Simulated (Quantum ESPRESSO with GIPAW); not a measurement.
# 29Si and 17O NMR of HfSiO4 (Hafnon), calculated

Wanted: NMR shieldings for each site of HfSiO4 (Hafnon).

Calculated with Quantum ESPRESSO with GIPAW 8.0dev (patched build); DFT, PBEsol, plane-wave PAW (pslibrary 1.0.0 recipes), scalar-relativistic, GIPAW; a patched development version of the program.

### Step 1. The starting structure

Symmetry: I4_1/amd, No. 141, tetragonal system. Conventional cell: a = 6.572 Å, b = 6.572 Å, c = 5.963 Å, α = 90.00°, β = 90.00°, γ = 90.00°. Hf has 8 O at 2.11 to 2.25 Å nearest. Si has 4 O at 1.64 Å nearest. Nearest to O lie 1 Si at 1.64 Å and 2 Hf at 2.11 to 2.25 Å. Farther neighbours and most contacts between anions are not listed.

As a file:

```cif
data_structure
_symmetry_space_group_name_H-M 'P 1'
_symmetry_Int_Tables_number 1
_cell_length_a 5.5217
_cell_length_b 5.5217
_cell_length_c 5.5217
_cell_angle_alpha 106.953
_cell_angle_beta 106.953
_cell_angle_gamma 114.635
_cell_volume 128.80
loop_
_atom_site_label
_atom_site_type_symbol
_atom_site_fract_x
_atom_site_fract_y
_atom_site_fract_z
_atom_site_occupancy
Hf1 Hf 0.00000 0.00000 0.00000 1
Hf2 Hf 0.75000 0.25000 0.50000 1
Si3 Si 0.50000 0.50000 0.00000 1
Si4 Si 0.25000 0.75000 0.50000 1
O5 O 0.68305 0.49761 0.81456 1
O6 O 0.24761 0.93305 0.31456 1
O7 O 0.68305 0.86849 0.18544 1
O8 O 0.61849 0.93305 0.68544 1
O9 O 0.06695 0.38151 0.31456 1
O10 O 0.50239 0.31695 0.18544 1
O11 O 0.06695 0.75239 0.68544 1
O12 O 0.13151 0.31695 0.81456 1
```

The cell is an entry of the Crystallography Open Database; it need not be the form that is stable at ambient conditions.

This structure had its atoms relaxed beforehand (DFT, PBEsol, plane-wave PAW (pslibrary 1.0.0 recipes), Quantum ESPRESSO with GIPAW), starting from the database entry, since shieldings follow bond lengths closely.

### Step 2. Ground state

The shielding is a linear response of the occupied states, which this run provides. It is converged far beyond what an energy needs, since the response uses the wavefunctions themselves. No empty states are asked for: the response is solved without them. The mesh has a spacing of 0.36 Å⁻¹ at most. The PAW files were made with ld1.x from the pslibrary 1.0.0 recipes, with GIPAW reconstruction switched on.

scf.in reads:

```
&control
  calculation = 'scf'
  prefix = 'x'
  outdir = './tmp/'
  pseudo_dir = './'
/
&system
  ibrav = 0
  nat = 12
  ntyp = 3
  ecutwfc = 55
  ecutrho = 330
  nbnd = 40
/
&electrons
  conv_thr = 1.0d-10
  mixing_beta = 0.7
  electron_maxstep = 100
/
ATOMIC_SPECIES
  Hf 178.490 Hf.pbesol-spn-kjpaw_psl.1.0.0-gipaw.UPF
  Si 28.085 Si.pbesol-n-kjpaw_psl.1.0.0-gipaw.UPF
  O 15.999 O.pbesol-n-kjpaw_psl.1.0.0-gipaw.UPF
CELL_PARAMETERS angstrom
  -3.28625000 3.28625000 2.98160000
  3.28625000 -3.28625000 2.98160000
  3.28625000 3.28625000 -2.98160000
ATOMIC_POSITIONS crystal
  Hf 0.00000000 0.00000000 0.00000000
  Hf 0.75000000 0.25000000 0.50000000
  Si 0.50000000 0.50000000 0.00000000
  Si 0.25000000 0.75000000 0.50000000
  O 0.68304957 0.49761345 0.81456389
  O 0.24761345 0.93304957 0.31456389
  O 0.68304957 0.86848568 0.18543611
  O 0.61848568 0.93304957 0.68543611
  O 0.06695043 0.38151432 0.31456389
  O 0.50238655 0.31695043 0.18543611
  O 0.06695043 0.75238655 0.68543611
  O 0.13151432 0.31695043 0.81456389
K_POINTS automatic
  4 4 4 0 0 0
```

Run with:

```console
> mpirun -np 8 pw.x -nk 8 -in scf.in > scf.out
```

The program printed:

```text
using ibrav=0 with symmetry is DISCOURAGED, use correct ibrav instead

     bravais-lattice index     =            0
     lattice parameter (alat)  =      10.4344  a.u.
     unit-cell volume          =     869.1749 (a.u.)^3
     number of atoms/cell      =           12
     number of atomic types    =            3
     number of electrons       =        80.00
     number of Kohn-Sham states=           40
     kinetic-energy cutoff     =      55.0000  Ry
     charge density cutoff     =     330.0000  Ry
     scf convergence threshold =      1.0E-10
     mixing beta               =       0.7000
     number of iterations used =            8  plain     mixing
     Exchange-correlation= SLA-PW-PSX-PSC
                           (   1   4  10   8   0   0   0)
[...]
Hf               12.00   178.49000     Hf( 1.00)
     Si                4.00    28.08500     Si( 1.00)
     O                 6.00    15.99900     O ( 1.00)

     16 Sym. Ops., with inversion, found ( 8 have fractional translation)
[...]
number of k points=    13
[...]
Dense  grid:    87897 G-vectors     FFT dimensions: (  64,  64,  64)

     Smooth grid:    47939 G-vectors     FFT dimensions: (  60,  60,  50)

     Check: negative core charge=   -0.000001

     Initial potential from superposition of free atoms

     starting charge      79.9954, renormalised to      80.0000
     Starting wfcs are   60 randomized atomic wfcs

     Self-consistent Calculation

     iteration #  1     ecut=    55.00 Ry     beta= 0.70
     Davidson diagonalization with overlap
     ethr =  1.00E-02,  avg # of iterations =  1.9

     total energy              =   -1794.12816677 Ry
     estimated scf accuracy    <       3.76957737 Ry

     iteration #  2     ecut=    55.00 Ry     beta= 0.70
     Davidson diagonalization with overlap
     ethr =  4.71E-03,  avg # of iterations =  6.5

     total energy              =   -1796.26794435 Ry
     estimated scf accuracy    <       2.11370991 Ry

     iteration #  3     ecut=    55.00 Ry     beta= 0.70
     Davidson diagonalization with overlap
     ethr =  2.64E-03,  avg # of iterations =  2.0

     total energy              =   -1796.12567801 Ry
     estimated scf accuracy    <       0.51067682 Ry

[...]
c_bands: 1 eigenvalues not converged on the other pools
[...]
total energy              =   -1796.59920136 Ry
[...]
iteration # 37     ecut=    55.00 Ry     beta= 0.70
     Davidson diagonalization with overlap
     ethr =  1.15E-12,  avg # of iterations =  2.7

     total energy              =   -1796.59920136 Ry
     estimated scf accuracy    <          9.1E-10 Ry

     iteration # 38     ecut=    55.00 Ry     beta= 0.70
     Davidson diagonalization with overlap
     ethr =  1.13E-12,  avg # of iterations =  3.8

     End of self-consistent calculation
     [one-electron energies left out]

!    total energy              =   -1796.59920136 Ry
     total all-electron energy =    -62655.811245 Ry
     estimated scf accuracy    <          1.5E-11 Ry

     The total energy is the sum of the following terms:
     one-electron contribution =    -116.17165328 Ry
     hartree contribution      =     109.37879451 Ry
     xc contribution           =    -154.61836242 Ry
     ewald contribution        =    -361.93341724 Ry
     one-center paw contrib.   =   -1273.25456293 Ry

     convergence has been achieved in  38 iterations
[...]
JOB DONE.
```

Run time: 94 s. Hardware: 8 MPI ranks of Arm Neoverse V2, shared host; peak memory 1.5 GiB.

It converged in 38 cycles to an estimated accuracy of 1e-11 Ry, on 13 irreducible k-points.

(Continued in part 2 of 2.)

[Banner, clock, file and message-heading lines were taken out of the pw.x and gipaw.x logs.]

[Logs are printed without paths, hosts, clocks, repeated set-up lines and the standing remarks that a program may print on its own settings, such as how far it seeks lower states.]

[Hosts, paths, dates, database ids (printed as entryN), source tags and the programs' standing remarks are cut or masked in the printed files.]

[Where no reference line passes its bar on scatter, no shift is given, so a measured shift of this compound may stand uncompared.]
